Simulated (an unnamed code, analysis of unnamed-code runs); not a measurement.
# V_Br (0) in a 54-atom cell of LiBr (Fm-3m), part 2 of 2

How does the lattice of LiBr (Fm-3m) respond to V_Br at charge 0, and which states lie at the filling edge? The model is a cell of 54 host atoms with 1 Br taken out.

unnamed code; plane-wave PAW DFT, PBE; relaxation and single points of a defect supercell.

So far: The starting structure; Relaxing the atoms, PBE.

## (3) Single point on the relaxed structure

Level of this step: plane-wave PAW DFT, PBE; single point of a neutral defect supercell on the structure relaxed with PBE (unnamed code).

The relaxed structure is kept and the sampling changed to a 2×2×2 shifted mesh. This run also reports how far each state near the gap is spread, and the spin density at the nuclei.

The sampling is now a 2×2×2 shifted mesh.

Input file q0_M1.point/input.yaml:

```yaml
crystal:
  checkpoint: "../q0_M1.relax_smeared.run"
  host: checkpoint
basis:
  ecutwfc: 280
  xc_grid: 2
hamiltonian:
  xc: pbe
kpoints:
  mp_grid: { grid: [2, 2, 2], shift: [0.5, 0.5, 0.5] }
magnetization:
  spin_polarized: true
  initial_magnetization: 1
  spin_locking: { lock_magnetization: hard }
scf:
  occupations: { method: fermi_dirac, width: 0.01 }
  max_iter: 80
output:
  forces: true
  eigenvalues: true
  charged_corrections:
    epsilon: 3.56
    static_epsilon: 12.63
    defect_position: [0.5, 0.5, 0.5]
  eigenstates: { localisation: true }
  populations: true
  efg: {}
  band_densities: [{ bands: [v1, v1] }, { bands: [c1, c1] }]
  write_density: true
  write_potential: true
  volumetric_format: npy
checkpoint:
  read: "../q0_M1.relax_smeared.run"
  write: "../q0_M1.point.run"
  compress: false
  write_wavefunctions: false
  write_every: 100000
```

On the command line:

```
$ dft run input.yaml --threads 4 --pin off --max-ram 7536MiB --backend cpu --events-out ev --progress --plain --runs-dir out
```

Numbers of over 12 decimals in the logs are rounded to 6 here.

Log:

```text
[...]
crystal.checkpoint: the structure is that of <dir>, a `relax` run, at its step 3: its result, under pbe at a charge of 0 e; 53 atoms read, 0 with a starting moment; crystal.structure_sha256 for this input is
[...]
Crystal: 53 atoms, lattice volume = 1128.480 Å³
Basis set: ecut = 280 eV, 12039 PW (Γ), exchange–correlation on 128×128×128 points (8 copies of the dense FFT grid, shifted against one another)
Bands: 185, of which v1, the nominal top of the filled ones, is band 132 counted from 1 (131 counted from 0)
Symmetry: 1 space group operations
[...]
k-points: 4 of 8 (time reversal used)
[...]
Stability of the state it starts from, as read at its close in the collinear treatment: not read negative (Ritz values of 1 − χ₀K, real part plus size of imaginary part, from 0.99 to 1.1, by its mixing steps under no symmetry); [...]
Starting moments: Σ|m| = 1 μB on 53 of 53 sites; this step starts from the density that it was given
[...]
SCF iter   1: F=—  HF=-77967.139741 eV  |F-HF|=—  |Δ(HF+E_count)|=         —  Δρ=7.25e-4 (↑7.25e-4 ↓6.95e-4)  dr2=4.46e-2  dr2_m=3.04e-4  M=1.000 μB ∫|m|=1.018 μB  β_m=0.30  ethr=1.25e-5  ⟨swp⟩=14.9  Hψ=15605  notcnv=0  defer=72
eigensolver tolerance schedule calibrated: the retry pair's looser diagonalisation under-reported the residual by θ = 0.26 (0.11/decade); [...]
[...]
SCF iter   2: F=—  HF=-77967.133627 eV  |F-HF|=—  |Δ(HF+E_count)|=   6.11e-3  Δρ=4.89e-4 (↑4.89e-4 ↓4.59e-4)  dr2=2.10e-2  dr2_m=1.60e-4  M=1.000 μB ∫|m|=1.017 μB  β_m=0.61  ethr=1.25e-5  ⟨swp⟩=2.0  Hψ=1729  notcnv=0  defer=200
[...]
SCF iter   7: F=-77967.129336 eV  HF=-77967.129336 eV  |F-HF|=1.02e-10  |Δ(HF+E_count)|=   1.61e-8  Δρ=2.22e-7 (↑2.22e-7 ↓2.14e-7)  dr2=4.25e-9  dr2_m=2.43e-12  M=1.000 μB ∫|m|=1.015 μB  ethr=1.29e-11  ⟨swp⟩=7.5  Hψ=7501  notcnv=0
SCF 1 converged in 7 iterations: F = -77967.129336 eV  dr2 = 4.25e-9
[...]
SCF converged after 7 iterations
[...]
Magnetization: 1.0000 μB (132.0000 up, 131.0000 down)
Absolute magnetization: 1.0146 μB (∫|ρ↑−ρ↓|, with the PAW one-centre terms)
[...]
Per-site moments (μB) at R_I (Å): [(6.278091426139756e-5, 1.133519), (0.000433462, 1.134306), (0.00135944, 1.133168), [... 50 left out ...]
Free energy (F): -77967.129336 eV
[...]
Internal energy: -77967.129336 eV  (E = F + TS)
E sigma→0 (E₀):  -77967.129336 eV
Fermi energy:    5.900416 (↑ 6.331628, ↓ 3.989086) eV
[...]
--- Forces (eV/Å), atoms counted from 1 ---
  atom   1  Li     0.00088239     0.00441932     0.00319747
  atom   2  Br    -0.00037934    -0.00112616     0.00244116
  [... 23 atoms left out ...]
  atom  26  Br    -0.01815235    -0.02047736     0.00274002
  [... 1 atom left out ...]
  atom  28  Li    -0.00266067     0.00206467     0.05462375
  [... 3 atoms left out ...]
  atom  32  Li    -0.00313938     0.05658261    -0.00187840
  [... 1 atom left out ...]
  atom  34  Li    -0.05545393     0.00231778     0.00385141
  [... 4 atoms left out ...]
  atom  39  Br    -0.01436013     0.01744240     0.00275728
  [... 3 atoms left out ...]
  atom  43  Br    -0.01382050     0.00243828     0.01955835
  atom  44  Li     0.05732604     0.00171481     0.00254030
  atom  45  Br     0.00194592     0.01548995     0.01943651
  atom  46  Li    -0.00337170    -0.05454106     0.00164112
  [... 3 atoms left out ...]
  atom  50  Li     0.00059773    -0.00070462    -0.05274412
  [... 3 atoms left out ...]
  max |Σ_I F_I| component: 1.57e-5 eV/Å
--- PAW observables at the nuclei: V_zz in 10²¹ V/m², potentials from the cell's mean, atoms counted from 1 ---
  [... 50 lines on atoms farther from the defect left out ...]
  atom  26  Br V_zz =    +1.033091   η = 0.0787   by run symmetry: allowed
            electrostatic potential = -4905.006915 V   contact ρ = 293236.740019 e/Å³   contact ρ_s (e/Å³): all electrons +0.476010, valence +0.469312
  [... 2 lines on atoms farther from the defect left out ...]
  atom  28  Li V_zz =    +0.009119   η = 0.1020   by run symmetry: allowed
[...]
atom  32  Li V_zz =    +0.009711   η = 0.1038   by run symmetry: allowed
[...]
atom  34  Li V_zz =    +0.008913   η = 0.1733   by run symmetry: allowed
[...]
atom  39  Br V_zz =    +1.066161   η = 0.0905   by run symmetry: allowed
[...]
atom  43  Br V_zz =    +1.073135   η = 0.0607   by run symmetry: allowed
[...]
atom  44  Li V_zz =    +0.010451   η = 0.0797   by run symmetry: allowed
[...]
atom  45  Br V_zz =    +1.116789   η = 0.0110   by run symmetry: allowed
[...]
atom  46  Li V_zz =    +0.010271   η = 0.0784   by run symmetry: allowed
[...]
atom  50  Li V_zz =    +0.011203   η = 0.0684   by run symmetry: allowed
[...]
--- Band table (eV; the first three rows and the last of 8) ---
[...]
[... further k-points left out ...]
--- Löwdin populations: 53 sites ---
  site symbol       q [e]    m [muB]
     0     Li      2.3787     0.0014
     1     Br      7.5574     0.0004
  [... 23 atoms left out ...]
    25     Br      7.5593     0.0115
  [... 1 atom left out ...]
    27     Li      2.4260     0.0899
  [... 3 atoms left out ...]
    31     Li      2.4252     0.0885
  [... 1 atom left out ...]
    33     Li      2.4259     0.0896
  [... 4 atoms left out ...]
    38     Br      7.5595     0.0117
  [... 3 atoms left out ...]
    42     Br      7.5595     0.0116
    43     Li      2.4247     0.0876
    44     Br      7.5594     0.0116
    45     Li      2.4261     0.0900
  [... 3 atoms left out ...]
    49     Li      2.4257     0.0895
  [... 3 atoms left out ...]
  spilling = 0.007492 (of n_electrons = 263.000000)
--- Band densities, each state counted as filled ---
  window                                       electrons  max residual (eV)  cut levels
  bands: [v1, v1]                    1.000000 + 1.000000             1.1e-4           0
  bands: [c1, c1]                    1.000000 + 1.000000             3.0e-4           0
```

The job ended after 53 s (4 threads of Intel Xeon Platinum 8375C at 2.90GHz (Ice Lake), shared host; peak memory 2.7 GiB; 3.3 min of CPU time).

Under PBE at a 2×2×2 shifted mesh the largest force component on this structure is 0.06 eV/Å.

States next to the filling edge at the first k-point, on the run's own zero (eigenstates.tsv). The participation number counts the atoms that a state is spread over, of 53; bands count from 0.

```
spin  band  energy (eV)  occupation  participation  largest share on  share
down   125        1.550        1.00           20.0              Br35   0.09
down   126        1.589        1.00           27.0              Br31   0.05
down   127        1.616        1.00           25.6              Br33   0.05
down   128        1.617        1.00           25.4               Br6   0.06
down   129        1.720        1.00           27.4              Br18   0.05
down   130        1.720        1.00           27.4              Br49   0.05
down   131        6.243        0.00           14.6              Li28   0.10
down   132        7.175        0.00           48.2               Li1   0.04
down   133        7.550        0.00           47.9              Li15   0.03
down   134        7.696        0.00           45.5               Br2   0.03
down   135        7.882        0.00           47.6               Li3   0.04
  up   126        1.584        1.00           27.1              Br31   0.05
  up   127        1.612        1.00           25.6              Br33   0.05
  up   128        1.613        1.00           25.5               Br6   0.06
  up   129        1.718        1.00           27.2              Br18   0.05
  up   130        1.718        1.00           27.2              Br49   0.05
  up   131        5.359        1.00           10.7              Li46   0.12
  up   132        7.106        0.00           49.8               Li1   0.03
  up   133        7.523        0.00           44.6              Li15   0.03
  up   134        7.602        0.00           41.5              Li28   0.04
  up   135        7.852        0.00           43.1              Li34   0.04
  up   136        7.853        0.00           43.1              Li50   0.04
```

Under PBE at the first k-point of a 2×2×2 shifted mesh, the highest filled state is spin up, spread over 11 of 53 atoms, and the lowest empty one, 0.88 eV above it, is spin down, spread over 15 of 53 atoms.

Löwdin populations of the atoms near the centre, and their excess over far atoms of the same element, which can also hold differences between inequivalent host sites (the log counts sites from 0):

| atom | distance from the centre (Å) | electrons | excess |
| --- | --- | --- | --- |
| Li46 | 2.75 | 2.426 | 0.049 |
| Li50 | 2.75 | 2.426 | 0.049 |
| Li28 | 2.76 | 2.426 | 0.049 |
| Li34 | 2.76 | 2.426 | 0.049 |
| Li44 | 2.76 | 2.425 | 0.048 |
| Li32 | 2.77 | 2.425 | 0.048 |
| Br45 | 3.86 | 7.559 | 0.000 |
| Br39 | 3.86 | 7.560 | 0.000 |

The atoms' spheres hold 0.24 of the 1 μB, none over 0.03 μB.

Isotropic hyperfine couplings from the contact spin densities (Fermi contact term with core polarisation, no dipolar part), the largest:

| atom | isotope | distance from the centre (Å) | contact spin density (e/Å³) | A (MHz) |
| --- | --- | --- | --- | --- |
| Br29 | 79Br | 3.87 | 0.481 | 80.0 |
| Br45 | 79Br | 3.86 | 0.480 | 79.9 |
| Br33 | 79Br | 3.87 | 0.477 | 79.4 |
| Br22 | 79Br | 3.87 | 0.477 | 79.4 |
| Br26 | 79Br | 3.87 | 0.476 | 79.3 |
| Br10 | 79Br | 3.88 | 0.476 | 79.2 |
| Br12 | 79Br | 3.88 | 0.460 | 76.7 |
| Br16 | 79Br | 3.87 | 0.460 | 76.5 |
| Br24 | 79Br | 3.87 | 0.457 | 76.1 |
| Br39 | 79Br | 3.86 | 0.456 | 75.9 |

Spin density in the ac plane at fractional y = 0.500, through the centre, with atoms of Br within 0.45 Å of it.

Values in units of 1e-2 e/Å³, 13 rows by 16 columns, each cell a mean:
```
0.2 0.2 0.1 0.0 0.0 0.0 0.0 0.2 0.2 0.1 0.0 0.0 0.0 0.0 0.0 0.1
0.1 0.2 0.1 0.1 0.0 0.0 0.0 0.1 0.2 0.1 0.0 0.0 0.0 0.0 0.0 0.0
0.0 0.0 0.1 0.3 0.0 0.0 0.0 0.2 0.2 0.1 0.0 0.0 0.0 0.0 0.0 0.0
0.0 0.0 0.0 0.1 0.1 0.4 0.5 0.4 0.1 0.0 0.0 0.0 0.0 0.0 0.0 0.0
0.0 0.0 0.0 0.0 0.4 1.1 1.7 1.7 1.1 0.4 0.1 0.0 0.0 0.0 0.0 0.0
0.1 0.1 0.1 0.1 0.4 1.5 2.5 2.9 2.6 1.7 0.6 0.0 0.2 0.0 0.1 0.1
0.2 0.3 0.1 0.3 0.1 0.9 2.2 3.0 3.1 2.6 1.4 0.3 0.2 0.1 0.3 0.2
0.1 0.1 0.0 0.1 0.0 0.2 1.1 2.1 2.6 2.5 1.7 0.6 0.1 0.1 0.0 0.1
0.0 0.0 0.0 0.0 0.0 0.0 0.2 0.7 1.3 1.5 1.1 0.5 0.1 0.0 0.0 0.0
0.0 0.0 0.0 0.0 0.0 0.0 0.0 0.1 0.2 0.3 0.3 0.1 0.1 0.1 0.0 0.0
0.0 0.0 0.0 0.0 0.0 0.0 0.0 0.1 0.2 0.1 0.0 0.0 0.3 0.1 0.0 0.0
0.0 0.0 0.0 0.0 0.0 0.0 0.1 0.2 0.2 0.0 0.0 0.0 0.0 0.1 0.3 0.1
0.1 0.1 0.0 0.0 0.0 0.0 0.1 0.1 0.2 0.1 0.0 0.0 0.0 0.0 0.1 0.2
```
Columns run along a (11.7 Å), rows up along c (11.7 Å). Atoms in or near the plane, at fractional coordinates: Br at (0.17, 0.17), Br at (0.17, 0.50), Br at (0.17, 0.83), Br at (0.50, 0.17), Br at (0.50, 0.83), Br at (0.83, 0.17), Br at (0.83, 0.50), Br at (0.83, 0.83).

Electrostatic potential energy in the ac plane at fractional y = 0.500, through the centre, with atoms of Br within 0.45 Å of it. With pseudopotentials it is smooth inside the atoms' cores, unlike the true potential.

Ten even steps from '0' (-72 eV) to '9' (9 eV), each cell a mean:
```
999999999999999999999999999999999
999888999999998889999999988899999
998523689999985236899999842258999
999500048999984000489999840004899
999830016999998300179999983001699
999986447999999864479999998645799
999999999999999999999999999999999
999999999999999999999999999999999
999999999999999999999999999999999
999888999999999999999999988899999
998522589999999999999999842268999
999500048999999999999999840004899
999840016999999999999999983002799
999986457999999999999999998645799
999999999999999999999999999999999
999999999999999999999999999999999
999999999999999999999999999999999
999888999999998789999999988899999
998422589999984125899999841258999
998400048999985000489999840004899
999830016999998400169999983002799
999986457999999975579999998655899
999999999999999999999999999999999
999999999999999999999999999999999
```
Columns run along a (11.7 Å; values clipped at the 3rd and 97th percentile), rows up along c (11.7 Å). Atoms in or near the plane, at fractional coordinates: Br at (0.17, 0.17), Br at (0.17, 0.50), Br at (0.17, 0.83), Br at (0.50, 0.17), Br at (0.50, 0.83), Br at (0.83, 0.17), Br at (0.83, 0.50), Br at (0.83, 0.83).

Valence density in the ac plane at fractional y = 0.500, through the centre, with atoms of Br within 0.45 Å of it. It is the smooth field of the valence electrons, not physical close to the nuclei.

Ten even steps from '0' (0.0 e/Å³) to '9' (1.1 e/Å³), each cell a mean:
```
001110000000011100000000111000000
013554200000135542000001355420000
015999841000159998310001599984100
014972694100149726941001497269410
001596597300015965972000159659720
000147997310001479963100014799631
000001333100000013331000000123210
000000000000000000000000000000000
001110000000000000000000111000000
013554210000000000000001355420000
015999841000000000000002599974100
014972694100000000000001496269410
001597597300000000000000159669720
000137996310000000000000014799620
000001333100000000000000000133210
000000000000000000000000000000000
001110000000011100000000111000000
013554200000135642000001356420000
015999841000159998410002599984100
014972694100149726941001497269410
001596597200015976972000159669720
000147996310001379963100013798620
000001333100000012321000000123210
000000000000000000000000000000000
```
Columns run along a (11.7 Å), rows up along c (11.7 Å). Atoms in or near the plane, at fractional coordinates: Br at (0.17, 0.17), Br at (0.17, 0.50), Br at (0.17, 0.83), Br at (0.50, 0.17), Br at (0.50, 0.83), Br at (0.83, 0.17), Br at (0.83, 0.50), Br at (0.83, 0.83).

## (4) Results

- charge: 0
- total moment: 1.00 μB, locked in the input
- energy gained in the first finished relaxation of this state as set up: 0.12 eV, from the randomly displaced start
- largest displacement from the ideal sites: 0.03 Å
- atoms nearest to the centre: Li 2.75, Li 2.75, Li 2.76, Li 2.76, Li 2.76, Li 2.77 Å
- highest filled state at the first k-point: spin up, spread over 11 of 53 atoms
- lowest empty state at the first k-point: 0.88 eV above it, spin down, spread over 15 of 53 atoms
- largest contact hyperfine coupling: 80 MHz (79Br, Br29)

What this shows: At charge 0 the cell relaxes by 0.12 eV from its start (a figure that depends in part on that start) in its first finished relaxation; after the last one (PBE) atoms stand up to 0.03 Å from the ideal sites; at the first k-point the highest filled state is spread over 11 of 53 atoms and the lowest empty one lies 0.88 eV above it. place-levels (PBE) holds charge 0 at 1 μB. The energy fell by 0.118 eV from the randomly displaced start; against the sites as typed, Br16 ends farthest off, by 0.03 Å, once the mean shift is taken out. What this leaves open: PBE makes the gap too small and tends to spread out bound carriers.

[Logs are printed without paths, hosts, clocks, repeated set-up lines and the standing remarks that a program may print on its own settings, such as how far it seeks lower states.]

[Hosts, paths, dates, database ids (printed as entryN), source tags and the programs' standing remarks are cut or masked in the printed files.]

[A defect's name tells the site on which it was built; relaxed atoms can leave that site.]

[For some hosts the program warned that the k-mesh of the response run may be too coarse for force constants and the static dielectric constant; such warnings are not shown here.]
